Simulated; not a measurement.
# H_O in MgO (Fm-3m), charge +1

Aim: the structure, spin and electronic states of H_O in MgO (Fm-3m) with charge +1. The model is a cell of 32 host atoms with 1 O taken out and 1 H put in.

Method: plane-wave PAW DFT, PBEsol; relaxation and single points of a defect supercell at fixed charge in a uniform background.

### 1. Starting point

The cell holds 32 atoms: 16 Mg, 15 O and 1 H. Cell: a = 7.300 Å, b = 7.300 Å, c = 7.300 Å, α = 109.5°, β = 109.5°, γ = 109.5°. It derives from MgO (space group Fm-3m). Nearest the centre at fractional (0.500, 0.500, 0.500): H27 at 0.00 Å, Mg16 at 2.11 Å, Mg12 at 2.11 Å, Mg10 at 2.11 Å, Mg15 at 2.11 Å, Mg6 at 2.11 Å, Mg7 at 2.11 Å, O24 at 2.98 Å. The cell carries charge +1.

The host's dielectric constants go in as inputs: 3.25 for the electrons alone, 10.37 with the ions, from a response run on this crystal (DFPT, PBEsol) at that run's own cell.

The cell's shortest repeat is 7.3 Å.

### 2. Relaxing the atoms, PBEsol

Random displacements of about 0.05 Å break the site symmetry at the start, so that the relaxation can reach a distorted minimum if there is one. Forces are taken at the zone centre alone. The cell holds 1 electron fewer than the neutral one, with a uniform background that keeps it neutral on the whole.

File qp1.relax_smeared/input.yaml:

```yaml
crystal:
  lattice:
    - [-4.2144038, 4.2144038, 4.2144038]
    - [4.2144038, -4.2144038, 4.2144038]
    - [4.2144038, 4.2144038, -4.2144038]
  atoms:
    - { symbol: Mg, position: [0.0, 0.0, 0.0] }
    - { symbol: Mg, position: [0.0, 0.25, 0.75] }
    - { symbol: Mg, position: [0.0, 0.5, 0.5] }
    - { symbol: Mg, position: [0.0, 0.75, 0.25] }
    - { symbol: Mg, position: [0.25, 0.0, 0.75] }
    - { symbol: Mg, position: [0.25, 0.25, 0.5] }
    - { symbol: Mg, position: [0.25, 0.5, 0.25] }
    - { symbol: Mg, position: [0.25, 0.75, 0.0] }
    - { symbol: Mg, position: [0.5, 0.0, 0.5] }
    - { symbol: Mg, position: [0.5, 0.25, 0.25] }
    - { symbol: Mg, position: [0.5, 0.5, 0.0] }
    - { symbol: Mg, position: [0.5, 0.75, 0.75] }
    - { symbol: Mg, position: [0.75, 0.0, 0.25] }
    - { symbol: Mg, position: [0.75, 0.25, 0.0] }
    - { symbol: Mg, position: [0.75, 0.5, 0.75] }
    - { symbol: Mg, position: [0.75, 0.75, 0.5] }
    - { symbol: O, position: [0.0, 0.0, 0.5] }
    - { symbol: O, position: [0.0, 0.25, 0.25] }
    - { symbol: O, position: [0.0, 0.5, 0.0] }
    - { symbol: O, position: [0.0, 0.75, 0.75] }
    - { symbol: O, position: [0.25, 0.0, 0.25] }
    - { symbol: O, position: [0.25, 0.25, 0.0] }
    - { symbol: O, position: [0.25, 0.5, 0.75] }
    - { symbol: O, position: [0.25, 0.75, 0.5] }
    - { symbol: O, position: [0.5, 0.0, 0.0] }
    - { symbol: O, position: [0.5, 0.25, 0.75] }
    - { symbol: O, position: [0.5, 0.5, 0.5] }
    - { symbol: O, position: [0.5, 0.75, 0.25] }
    - { symbol: O, position: [0.75, 0.0, 0.75] }
    - { symbol: O, position: [0.75, 0.25, 0.5] }
    - { symbol: O, position: [0.75, 0.5, 0.25] }
    - { symbol: O, position: [0.75, 0.75, 0.0] }
  supercell: [1, 1, 1]
  defects: [{ substitution: { at: 26, symbol: H } }]
total_charge: 1
basis:
  ecutwfc: 420
  xc_grid: 2
hamiltonian:
  xc: pbesol
kpoints:
  mp_grid: { grid: [1, 1, 1] }
scf:
  occupations: { method: fermi_dirac, width: 0.01 }
  max_iter: 80
output:
  forces: true
  charged_corrections: { epsilon: 3.25, static_epsilon: 10.37 }
relax:
  f_tol: 0.01
  max_steps: 80
  random_displacement: { amplitude: 0.05, seed: 7 }
checkpoint:
  write: "../qp1.relax_smeared.run"
  compress: false
  write_wavefunctions: true
  write_every: 100000
```

Command:

```
> dft run input.yaml --threads 4 --pin off --max-ram 7536MiB --backend cpu --events-out ev --progress --plain --runs-dir out
```

Numbers of over 12 decimals in the logs are rounded to 6 here.

The program printed:

```text
[... repeated set-up lines and file paths are left out, and long positions are rounded to six places ...]
Engine: dft, x86_64-unknown-linux-gnu
Pseudopotentials: kind: paw
Pseudopotential: Mg, paw, valence charge 10, recommended cutoff 420 eV (normal), Mg.paw
Pseudopotential: O, paw, valence charge 6, recommended cutoff 420 eV (normal), O.paw
Pseudopotential: H, paw, valence charge 1, recommended cutoff 420 eV (normal), H.paw
Functional definition: PBEsol
  exchange = pbesol_x
  correlation = pbesol_c
Crystal: 32 atoms, lattice volume = 299.411 Å³
Basis set: ecut = 420 eV, 5895 PW (Γ), exchange–correlation on 100×100×100 points (8 copies of the dense FFT grid, shifted against one another)
Bands: 157, of which v1, the nominal top of the filled ones, is band 125 counted from 1 (124 counted from 0)
Symmetry: 1 space group operations
k-points: 1
Non-local potential: Mg, projectors of the file, l = 0: 3, l = 1: 2, l = 2: 1
Non-local potential: O, projectors of the file, l = 0: 2, l = 1: 2, l = 2: 1
Non-local potential: H, projectors of the file, l = 0: 2, l = 1: 1
PAW form: soft (Blöchl's): semilocal exchange-correlation on the pseudo side does not see the compensation charge
PAW frozen core: Mg, regenerated for the run's functional, and the local potential with it (the file was generated under x = pbe(κ = 0.804, μ = 0.219515), c = pbe(β = 0.066725))
PAW frozen core: O, regenerated for the run's functional, and the local potential with it (the file was generated under x = pbe(κ = 0.804, μ = 0.219515), c = pbe(β = 0.066725))
PAW one-centre angular grid: Mg, 110 points (default); XC on 64 Gauss nodes
PAW one-centre angular grid: O, 110 points (default); XC on 64 Gauss nodes
PAW one-centre angular grid: H, 110 points (default); XC on 64 Gauss nodes
Initial density: superposition of atomic densities (neutral atoms scaled as one to the charged cell's electrons: chi_scale 0, normalization atom), corrected by the library's trained network
Initial wavefunctions: pseudopotential atomic-orbital guess
Functional: x = pbesol(κ = 0.804, μ = 0.123457), c = pbesol(β = 0.046)
SCF iter   1: F=—  HF=-39075.498383 eV  |F-HF|=—  |Δ(HF+E_count)|=         —  Δρ=1.24e-2  dr2=6.23e-1  ethr=1.77e-3  ⟨swp⟩=6.0  Hψ=674  notcnv=0
preconditioner: auto → Resta (q_TF=auto, 2.648 Å⁻¹)  ε∞=3.4  [insulator: Δε(μ)=5.000 eV  Ē_g=15.187 eV  σ=0.010 eV  W_gap=1.00  n_scr=86 (ndim 8)  ℏωp=23.7 eV  f_vac=0.000  D(μ)=0.00/eV (n_scr^D=0)  ε∞_Penn≈3.4]
SCF iter   2: F=—  HF=-39075.326385 eV  |F-HF|=—  |Δ(HF+E_count)|=   1.72e-1  Δρ=5.85e-3  dr2=1.94e-1  ethr=2.49e-4  ⟨swp⟩=2.0  Hψ=185  notcnv=0  defer=28
SCF iter   3: F=—  HF=-39075.247859 eV  |F-HF|=—  |Δ(HF+E_count)|=   7.85e-2  Δρ=1.08e-3  dr2=6.27e-3  ethr=7.76e-5  ⟨swp⟩=3.0  Hψ=182  notcnv=0  defer=28
SCF iter   4: F=—  HF=-39075.245684 eV  |F-HF|=—  |Δ(HF+E_count)|=   2.18e-3  Δρ=3.18e-4  dr2=2.14e-4  ethr=2.51e-6  ⟨swp⟩=2.0  Hψ=294  notcnv=0  defer=28
SCF iter   5: F=—  HF=-39075.245682 eV  |F-HF|=—  |Δ(HF+E_count)|=   2.15e-6  Δρ=6.58e-5  dr2=9.72e-6  ethr=8.55e-8  ⟨swp⟩=2.0  Hψ=229  notcnv=0  defer=28
SCF iter   6: F=-39075.245679 eV  HF=-39075.245679 eV  |F-HF|=5.47e-8  |Δ(HF+E_count)|=   2.25e-6  Δρ=1.54e-5  dr2=4.82e-7  ethr=1.00e-9  ⟨swp⟩=4.0  Hψ=536  notcnv=0
SCF 1 converged in 6 iterations: F = -39075.245679 eV  dr2 = 4.82e-7
  greatest PAW one-centre occupation: 1.000 electrons in one spin orbital (limit 2), on the Mg atom at site 13 (counted from 0), in its partial waves of l = 0
relax step   1: F+E_penalty+E_count = -39075.24567933 eV  Δ(F+E_penalty+E_count) = +0.000e0 eV  max|allowed force component| = 2.238e0 eV/Å  Δτ_max = 0.0000 Å  (6 SCF iters, dr2 threshold 2.50e-6 eV, accepted)
[... the SCF cycles and remarks between the steps are left out from here to the last step ...]
relax step   2: F+E_penalty+E_count = -39076.33709194 eV  Δ(F+E_penalty+E_count) = -1.091e0 eV  max|allowed force component| = 5.698e-1 eV/Å  Δτ_max = 0.1217 Å  (6 SCF iters, dr2 threshold 1.00e-4 eV, accepted)
relax step   3: F+E_penalty+E_count = -39076.53163855 eV  Δ(F+E_penalty+E_count) = -1.945e-1 eV  max|allowed force component| = 5.462e-2 eV/Å  Δτ_max = 0.0539 Å  (5 SCF iters, dr2 threshold 2.03e-5 eV, accepted)
relax step   4: F+E_penalty+E_count = -39076.53229016 eV  Δ(F+E_penalty+E_count) = -6.516e-4 eV  max|allowed force component| = 7.441e-4 eV/Å  Δτ_max = 0.0040 Å  (5 SCF iters, dr2 threshold 1.86e-7 eV, accepted)
iter 1 solved again at ethr=4.04e-11 eV; its pass at ethr=3.10e-3 eV (dr2=1.01e-7 eV) is discarded
SCF iter   1: F=—  HF=-39076.532331 eV  |F-HF|=—  |Δ(HF+E_count)|=         —  Δρ=6.96e-6  dr2=1.02e-7  ethr=4.04e-11  ⟨swp⟩=1.0  Hψ=435  notcnv=0  defer=28
SCF iter   2: F=-39076.532290 eV  HF=-39076.532290 eV  |F-HF|=7.06e-10  |Δ(HF+E_count)|=   4.09e-5  Δρ=1.85e-6  dr2=7.47e-9  ethr=4.00e-11  ⟨swp⟩=2.0  Hψ=524  notcnv=0
SCF 5 converged in 2 iterations: F = -39076.532290 eV  dr2 = 7.47e-9
relax step   5: F+E_penalty+E_count = -39076.53229021 eV  Δ(F+E_penalty+E_count) = -5.119e-8 eV  max|allowed force component| = 7.405e-4 eV/Å  Δτ_max = 0.0000 Å  (2 SCF iters, accepted)
NSCF: frozen V_eff on 1 k-points
the band table was solved once a step of the walk had ended and its energy, with any forces and stress, was formed, with the checks that follow a solve (660 applications of the Hamiltonian). They found nothing against the state; [...]
SCF converged after 2 iterations
Free energy (F): -39076.532290 eV
Harris-Foulkes:  -39076.532290 eV  (|F-HF|=7.06e-10)
Internal energy: -39076.532290 eV  (E = F + TS)
E sigma→0 (E₀):  -39076.532290 eV
Fermi energy:    10.317830 eV
--- Per-component energies (eV) ---
  E_band       = -4729.196570
  E_kinetic    = 3902.996101
  E_local      = -25907.856801  (includes V_loc(G=0)·N_el)
  E_nonlocal   = 2251.109834
  E_hartree    = 9008.656308
  E_xc         = -1587.950656
  E_vxc        = -2046.312321  (∫ρ·V_xc dr)
  E_paw        = -6777.599608  (= ΣΔE_a)
  E_vpaw       = -946.482125  (= ΣTr[D̂ρ^β])
  E_aug_tail   = 0.036443  (compensation charges beyond the density's cutoff)
  E_ewald      = -19967.395025
  E_core_change = 1.471115  (= ΣΔE_core)
  E_smearing   = -0.000000  (= −TS)
  E_closure    = 0.000000  (closes the sum)
  E_deformation_potential = 18.094171  (in the stress; not in F)
  Σ components = -39076.532290   (vs F -39076.532290, Δ=0.00e0)
--- Forces (eV/Å), atoms counted from 1 ---
  atom   1  Mg     0.00003690     0.00004579     0.00000584
  atom   2  Mg     0.00004118     0.00028548     0.00016754
  atom   3  Mg     0.00017363    -0.00001879     0.00014798
  atom   4  Mg    -0.00008989    -0.00015117     0.00012681
  atom   5  Mg    -0.00024463     0.00008581    -0.00002622
  atom   6  Mg     0.00003374     0.00024077    -0.00053987
  atom   7  Mg     0.00009694    -0.00049262     0.00013834
  atom   8  Mg     0.00036262     0.00035016     0.00019017
  atom   9  Mg     0.00001905     0.00027296     0.00012775
  atom  10  Mg    -0.00023198    -0.00006687     0.00029697
  atom  11  Mg    -0.00000382     0.00022116     0.00022421
  atom  12  Mg     0.00058737    -0.00001807    -0.00017492
  atom  13  Mg    -0.00001031     0.00006859     0.00018968
  atom  14  Mg    -0.00009429     0.00006684     0.00000037
  atom  15  Mg    -0.00008330     0.00070672     0.00030621
  atom  16  Mg     0.00015338     0.00003362     0.00074074
  atom  17  O      0.00006819     0.00007488    -0.00020608
  atom  18  O     -0.00014892    -0.00029746    -0.00032327
  atom  19  O     -0.00012974    -0.00010479    -0.00031416
  atom  20  O     -0.00009834     0.00017568     0.00018475
  atom  21  O     -0.00062837    -0.00017888    -0.00055472
  atom  22  O     -0.00051976    -0.00039697    -0.00015286
  atom  23  O      0.00044607    -0.00018524    -0.00056471
  atom  24  O      0.00056447    -0.00043958    -0.00006850
  atom  25  O     -0.00013615    -0.00026862    -0.00010203
  atom  26  O      0.00008537     0.00014125    -0.00050862
  atom  27  H      0.00011321    -0.00002677    -0.00004539
  atom  28  O     -0.00018962    -0.00053796     0.00031939
  atom  29  O      0.00043920    -0.00011499     0.00030158
  atom  30  O     -0.00061687     0.00026484    -0.00020749
  atom  31  O     -0.00044889    -0.00014198     0.00050599
  atom  32  O      0.00049056     0.00041798    -0.00017867
  max |Σ_I F_I| component: 3.70e-5 eV/Å
--- Charged-cell corrections in eV (Makov–Payne, q = +1.000 e, ε = 10.370) ---
  F (periodic)     = -39076.532290  (uncorrected; the corrections below are reported, never added to it)
  E_corr1          = +0.299769  (monopole, q²α_M/2εL)
  F Makov-Payne    = -39076.232521  (F + E_corr1; no measured alignment; for a localised charge, not one spread in a band: unchecked)
  no potential alignment in this run, which stands beside a crystal: run the host's input off dft write-host-input, and read the two finished runs by dft place-levels (neither reads a slab, a wire or a sheet, whose cell leaves a vacuum)
--- Band table (eV) ---
  k-point 0: bands = ["-64.1039", "-64.1019", "-64.1019", "-64.1019", [... 149 left out ...] "19.6887", "19.9433", "20.0059", "20.1378"]
--- Relaxed structure (5 steps of the walk, 5 accepted, 0 SCFs on fresh bases) ---
  F+E_penalty+E_count = -39076.53229021 eV   max|allowed force component| = 7.405e-4 eV/Å
  atoms:
    - { symbol: Mg, position: [-0.001827, 3.691367578425751e-5, 0.000172] }
    - { symbol: Mg, position: [-0.001836, 0.250032, 0.750166] }
    - { symbol: Mg, position: [-0.001828, 0.500034, 0.500171] }
    - { symbol: Mg, position: [-0.001827, 0.750037, 0.250175] }
    - { symbol: Mg, position: [0.248173, 4.143708430176529e-5, 0.750175] }
    - { symbol: Mg, position: [0.238158, 0.240026, 0.500168] }
    - { symbol: Mg, position: [0.238159, 0.500034, 0.240158] }
    - { symbol: Mg, position: [0.248165, 0.750029, 0.000161] }
    - { symbol: Mg, position: [0.498167, 3.37812562633843e-5, 0.500168] }
    - { symbol: Mg, position: [0.498171, 0.240018, 0.240160] }
    - { symbol: Mg, position: [0.498167, 0.500034, 0.000170] }
    - { symbol: Mg, position: [0.498177, 0.760052, 0.760183] }
    - { symbol: Mg, position: [0.748167, 3.231293139777103e-5, 0.250171] }
    - { symbol: Mg, position: [0.748172, 0.250039, 0.000173] }
    - { symbol: Mg, position: [0.758178, 0.500035, 0.760184] }
    - { symbol: Mg, position: [0.758182, 0.760042, 0.500170] }
    - { symbol: O, position: [-0.001828, 3.6864651426993245e-5, 0.500170] }
    - { symbol: O, position: [0.002780, 0.252343, 0.252477] }
    - { symbol: O, position: [-0.001824, 0.500042, 0.000174] }
    - { symbol: O, position: [-0.006431, 0.747736, 0.747871] }
    - { symbol: O, position: [0.250482, 0.004653, 0.252482] }
    - { symbol: O, position: [0.250479, 0.252345, 0.004784] }
    - { symbol: O, position: [0.250482, 0.500037, 0.747866] }
    - { symbol: O, position: [0.250480, 0.747730, 0.500171] }
    - { symbol: O, position: [0.498176, 3.776979450959006e-5, 0.000176] }
    - { symbol: O, position: [0.498175, 0.252341, 0.747870] }
    - { symbol: H, position: [0.498176, 0.500034, 0.500170] }
    - { symbol: O, position: [0.498174, 0.747734, 0.252480] }
    - { symbol: O, position: [0.745870, -0.004573, 0.747867] }
    - { symbol: O, position: [0.745871, 0.252347, 0.500178] }
    - { symbol: O, position: [0.745867, 0.500035, 0.252480] }
    - { symbol: O, position: [0.745869, 0.747732, -0.004440] }
```

Run time: 2.7 s. Hardware: 4 threads of Intel Xeon 6975P-C (Granite Rapids), shared host; peak memory 0.56 GiB; 8.3 s of CPU time.

Step by step:

```tsv
step	energy less that of the first step (eV)	largest force component (eV/Å)
1	0.0000	2.2380
2	-1.0914	0.5698
3	-1.2860	0.0546
4	-1.2866	0.0007
5	-1.2866	0.0007
```

The atoms that moved most (Å, from the sites as typed, ahead of the random displacement, the mean shift of all atoms taken out):

```tsv
atom	dx	dy	dz	length
Mg10	-0.084	0.000	0.000	0.084
Mg7	0.000	-0.084	0.000	0.084
Mg12	0.084	0.000	0.000	0.084
Mg6	0.000	0.000	-0.084	0.084
Mg15	0.000	0.084	0.000	0.084
Mg16	0.000	0.000	0.084	0.084
O21	0.019	0.000	0.019	0.028
O23	-0.019	0.000	0.019	0.028
```

The relaxed structure:

```xyz
32
Lattice="-4.2144 4.2144 4.2144 4.2144 -4.2144 4.2144 4.2144 4.2144 -4.2144" Properties=species:S:1:pos:R:3 pbc="T T T"
Mg    0.0086   -0.0071   -0.0083
Mg    4.2230    2.1000   -2.1155
Mg    4.2230   -0.0071   -0.0083
Mg    4.2230   -2.1143    2.0989
Mg    2.1158    4.2073   -2.1155
Mg    2.1158    2.1000   -0.0927
Mg    2.1158   -0.0915    2.0989
Mg    2.1157   -2.1144    4.2061
Mg    0.0086    4.2072   -0.0083
Mg   -0.0758    2.1001    2.0989
Mg    0.0086   -0.0072    4.2061
Mg    4.3074    2.1001    2.0990
Mg   -2.0986    4.2073    2.0989
Mg   -2.0986    2.1001    4.2061
Mg    2.1158    4.2916    2.0989
Mg    2.1158    2.1001    4.2905
O     2.1158    2.1001   -2.1155
O     2.1158    0.0123    0.0112
O     2.1158   -2.1143    2.0990
O     6.3302   -0.0265   -0.0277
O     0.0280    2.1001    0.0112
O     0.0280    0.0123    2.0989
O     4.2035    2.1001    0.0112
O     4.2035    0.0123    2.0989
O    -2.0986    2.1001    2.0989
O     2.1158    4.1879    0.0112
H     2.1157    2.1001    2.0989
O     2.1158    0.0123    4.1867
O    -0.0109    6.3145   -0.0277
O     0.0280    4.1879    2.0989
O     0.0280    2.1001    4.1867
O    -0.0109   -0.0266    6.3133
```

The largest force component ends at 0.0007 eV/Å, within the tolerance of 0.01 eV/Å. The energy fell by 1.29 eV, counted from the randomly displaced start.

Neighbours of H27 at the end:

```tsv
atom	distance (Å)
Mg16	2.192
Mg15	2.192
Mg10	2.192
Mg6	2.192
Mg7	2.192
Mg12	2.192
O31	2.953
O21	2.953
O30	2.953
O22	2.953
O28	2.953
O23	2.953
O32	2.953
O24	2.953
O29	2.953
O20	2.953
```

[end of part 1 of 2]

[Logs are printed without paths, hosts, clocks, repeated set-up lines and the standing remarks that a program may print on its own settings, such as how far it seeks lower states.]

[Hosts, paths, dates, database ids (printed as entryN), source tags and the programs' standing remarks are cut or masked in the printed files.]

[A defect's name tells the site on which it was built; relaxed atoms can leave that site.]

[For some hosts the program warned that the k-mesh of the response run may be too coarse for force constants and the static dielectric constant; such warnings are not shown here.]
